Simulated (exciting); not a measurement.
# Core excitons at the Zr L₃ edge of ZrS2

How far do the exchange and direct terms reshape the Zr L₃ edge of ZrS2?

Main program and level: exciting sodium; X-ray absorption, core-level Bethe-Salpeter equation, exchange and statically screened direct term, Tamm-Dancoff, all-electron LAPW+lo LDA.

## 1. The starting structure

It takes space group P-3m1 (No. 164, trigonal). The conventional cell has a = 3.630 Å, b = 3.630 Å, c = 5.850 Å, α = 90.00°, β = 90.00°, γ = 120.00°. Nearest to Zr lie 6 S at 2.55 Å. Nearest to S lie 3 Zr at 2.55 Å. Farther neighbours and most contacts between anions are not listed.

Structure file:

```cif
data_structure
_symmetry_space_group_name_H-M 'P 1'
_symmetry_Int_Tables_number 1
_cell_length_a 3.6300
_cell_length_b 3.6300
_cell_length_c 5.8500
_cell_angle_alpha 90.000
_cell_angle_beta 90.000
_cell_angle_gamma 120.000
_cell_volume 66.76
loop_
_atom_site_label
_atom_site_type_symbol
_atom_site_fract_x
_atom_site_fract_y
_atom_site_fract_z
_atom_site_occupancy
Zr1 Zr 0.00000 0.00000 0.00000 1
S2 S 0.66667 0.33333 0.75080 1
S3 S 0.33333 0.66667 0.24920 1
```

Differences between curves are given as r.m.s. difference over r.m.s. height.

## 2. The self-consistent potential

The species files are the program's own, with muffin-tin radii set in the input.

File input.xml:

```
<input>
  <title>ZrS2</title>
  <structure speciespath="." autormt="false" epslat="1.0e-5">
    <crystal>
      <basevect>6.8597040181 0.0000000000 0.0000000000</basevect>
      <basevect>-3.4298520091 5.9406779420 0.0000000000</basevect>
      <basevect>0.0000000000 0.0000000000 11.0548978270</basevect>
    </crystal>
    <species speciesfile="Zr.xml" rmt="2.300">
      <atom coord="0.0000000000 0.0000000000 0.0000000000"/>
    </species>
    <species speciesfile="S.xml" rmt="2.300">
      <atom coord="0.6666666667 0.3333333333 0.7508000000"/>
      <atom coord="0.3333333333 0.6666666667 0.2492000000"/>
    </species>
  </structure>
  <groundstate do="fromscratch" xctype="LDA_PW" ngridk="5 5 2" rgkmax="7" gmaxvr="14" nempty="8" swidth="0.001" maxscl="100" epsengy="1e-5"/>
</input>
```

Started as:

```sh
OMP_NUM_THREADS=1 mpirun -n 4 exciting
```

The log of the run:

```text
EXCITING SODIUM started
********************************************************************************
* Ground-state run starting from atomic densities                              *
********************************************************************************
+ Starting initialization                                                      +
 Lattice vectors (cartesian) :
      6.8597040181      0.0000000000      0.0000000000
     -3.4298520091      5.9406779420      0.0000000000
      0.0000000000      0.0000000000     11.0548978270
 Reciprocal lattice vectors (cartesian) :
      0.9159557454      0.5288272962     -0.0000000000
      0.0000000000      1.0576545924      0.0000000000
      0.0000000000     -0.0000000000      0.5683621328
 Unit cell volume                           :     450.5013732361
 Brillouin zone volume                      :       0.5506092282
 Species :    1 (Zr)
     parameters loaded from                 :    Zr.xml
     name                                   :    zirconium
     nuclear charge                         :     -40.00000000
     electronic charge                      :      40.00000000
     atomic mass                            :  166291.17910000
     muffin-tin radius                      :       2.30000000
     # of radial points in muffin-tin       :     400
     atomic positions (lattice) :
       1 :   0.00000000  0.00000000  0.00000000
 Species :    2 (S)
     parameters loaded from                 :    S.xml
     name                                   :    sulphur
     nuclear charge                         :     -16.00000000
     electronic charge                      :      16.00000000
     atomic mass                            :   58452.74216000
     muffin-tin radius                      :       2.30000000
     # of radial points in muffin-tin       :     300
     atomic positions (lattice) :
       1 :   0.66666667  0.33333333  0.75080000
       2 :   0.33333333  0.66666667  0.24920000
 Total number of atoms per unit cell        :       3
 Spin treatment                             :    spin-unpolarised
 Number of Bravais lattice symmetries       :      24
 Number of crystal symmetries               :      12
 k-point grid                               :       5    5    2
 Total number of k-points                   :      10
 k-point set is reduced with crystal symmetries
 R^MT_min * |G+k|_max (rgkmax)              :       7.00000000
 Species with R^MT_min                      :       1 (Zr)
 Maximum |G+k| for APW functions            :       3.04347826
 Maximum |G| for potential and density      :      14.00000000
 G-vector grid sizes                        :      32    32    50
 Total number of G-vectors                  :   20857
 Maximum angular momentum used for
     APW functions                          :       8
     computing H and O matrix elements      :       8
     potential and density                  :       8
     inner part of muffin-tin               :       2
 Total nuclear charge                       :     -72.00000000
 Total electronic charge                    :      72.00000000
 Total core charge                          :      48.00000000
 Total valence charge                       :      24.00000000
 Number of empty states                     :       8
 Total number of valence states             :      21
 Maximum Hamiltonian size                   :     254
 Maximum number of plane-waves              :     233
 Total number of local-orbitals             :      21
 Exchange-correlation type                  :       3
     Perdew-Wang, Phys. Rev. B 45, 13244 (1992)
 Smearing scheme                            :    Gaussian
 Smearing width                             :       0.00100000
 Using multisecant Broyden potential mixing
+ Ending initialization                                                        +
********************************************************************************
* Groundstate module started                                                   *
********************************************************************************
 Output level for this task is set to normal
+ Self-consistent loop started                                                 +
 Density and potential initialised from atomic data
+ SCF iteration number :    1                                                  +
 Total energy                               :     -4388.26978753
 _______________________________________________________________
 Fermi energy                               :         0.16905911
 Kinetic energy                             :      4515.34875641
 Coulomb energy                             :     -8744.36607551
 Exchange energy                            :      -153.06726569
 Correlation energy                         :        -6.18520275
 DOS at Fermi energy (states/Ha/cell)       :         0.00000000
 Electron charges :
     core                                   :        48.00000000
     core leakage                           :         0.00009844
     valence                                :        24.00000000
     interstitial                           :         4.94458846
     charge in muffin-tin spheres :
                  atom     1    Zr          :        36.86708261
                  atom     2     S          :        15.09416447
                  atom     3     S          :        15.09416447
     total charge in muffin-tins            :        67.05541154
     total charge                           :        72.00000000
 Estimated fundamental gap                  :         0.06236088
        valence-band maximum at    1      0.0000  0.0000  0.0000
     conduction-band minimum at    8      0.4000  0.0000  0.5000
[... further iterations ...]
| Convergence targets achieved. Performing final SCF iteration                 +
 Total energy                               :     -4391.48587067
 _______________________________________________________________
 Fermi energy                               :         0.17506119
 Kinetic energy                             :      4512.60127944
 Coulomb energy                             :     -8744.86852734
 Exchange energy                            :      -153.03633273
 Correlation energy                         :        -6.18229004
 DOS at Fermi energy (states/Ha/cell)       :         0.00000000
 Electron charges :
     core                                   :        48.00000000
     core leakage                           :         0.00009855
     valence                                :        24.00000000
     interstitial                           :         5.14168058
     charge in muffin-tin spheres :
                  atom     1    Zr          :        37.13806374
                  atom     2     S          :        14.86012784
                  atom     3     S          :        14.86012784
     total charge in muffin-tins            :        66.85831942
     total charge                           :        72.00000000
 Estimated fundamental gap                  :         0.02936718
        valence-band maximum at    1      0.0000  0.0000  0.0000
     conduction-band minimum at    8      0.4000  0.0000  0.5000
+ Self-consistent loop stopped                                                 +
 STATE.OUT is written
********************************************************************************
* Groundstate module stopped                                                   *
********************************************************************************
 Total time spent (seconds)                 :        16.41
- CAUTION! Warnings have been written in file WARNING.OUT !                    -
| EXCITING SODIUM stopped                                                      =
```

Run time: 18 s. Hardware: 4 MPI ranks of Arm Neoverse V2, shared host.

The warnings file holds hints only, no warning.

The mesh shows a gap of 0.80 eV. Core levels (Dirac, from the valence top):

| atom | level | energy (eV) |
| --- | --- | --- |
| Zr | 2s1/2 | -2459.8 |
| Zr | 2p1/2 | -2252.9 |
| Zr | 2p3/2 | -2167.2 |
| Zr | 3s1/2 | -397.8 |
| Zr | 3p1/2 | -320.8 |
| Zr | 3p3/2 | -307.1 |
| Zr | 3d3/2 | -170.8 |
| Zr | 3d5/2 | -168.3 |

## 3. A richer basis for the empty states

Each species file gets more local orbitals, built from u and its energy derivative at 0.15 Ha and u at 0.9 Ha.

input.xml is that of step 2.

File SPECIES.xml, added lines:

```
<lo l="L">  <!-- L = 0, 1, 2 -->
  <wf matchingOrder="0" trialEnergy="0.1500" searchE="false"/>
  <wf matchingOrder="1" trialEnergy="0.1500" searchE="false"/>
  <wf matchingOrder="0" trialEnergy="0.9000" searchE="false"/>
</lo>
```

Started as:

```sh
OMP_NUM_THREADS=1 mpirun -n 4 exciting
```

The log of the run:

```text
EXCITING SODIUM started
********************************************************************************
* Ground-state run starting from atomic densities                              *
********************************************************************************
+ Starting initialization                                                      +
[... lattice and species ...]
 Spin treatment                             :    spin-unpolarised
 Number of Bravais lattice symmetries       :      24
[...]
+ Self-consistent loop stopped                                                 +
 STATE.OUT is written
********************************************************************************
* Groundstate module stopped                                                   *
********************************************************************************
 Total time spent (seconds)                 :        13.87
- CAUTION! Warnings have been written in file WARNING.OUT !                    -
| EXCITING SODIUM stopped                                                      =
[key lines of the parts left out:]
Total energy                               :     -4391.48720537
Fermi energy                               :         0.17537272
```

The job ended after 15 s (4 MPI ranks).

Against the first ground state the total energy moves by -12 meV an atom and the gap by 0.00 eV.

(Continued in part 2 of 3.)

[Banner, clock and machine lines of the logs are left out without a mark of their own.]

[Logs are printed without paths, hosts, clocks, repeated set-up lines and the standing remarks that a program may print on its own settings, such as how far it seeks lower states.]

[Hosts, paths, dates, database ids (printed as entryN), source tags and the programs' standing remarks are cut or masked in the printed files.]
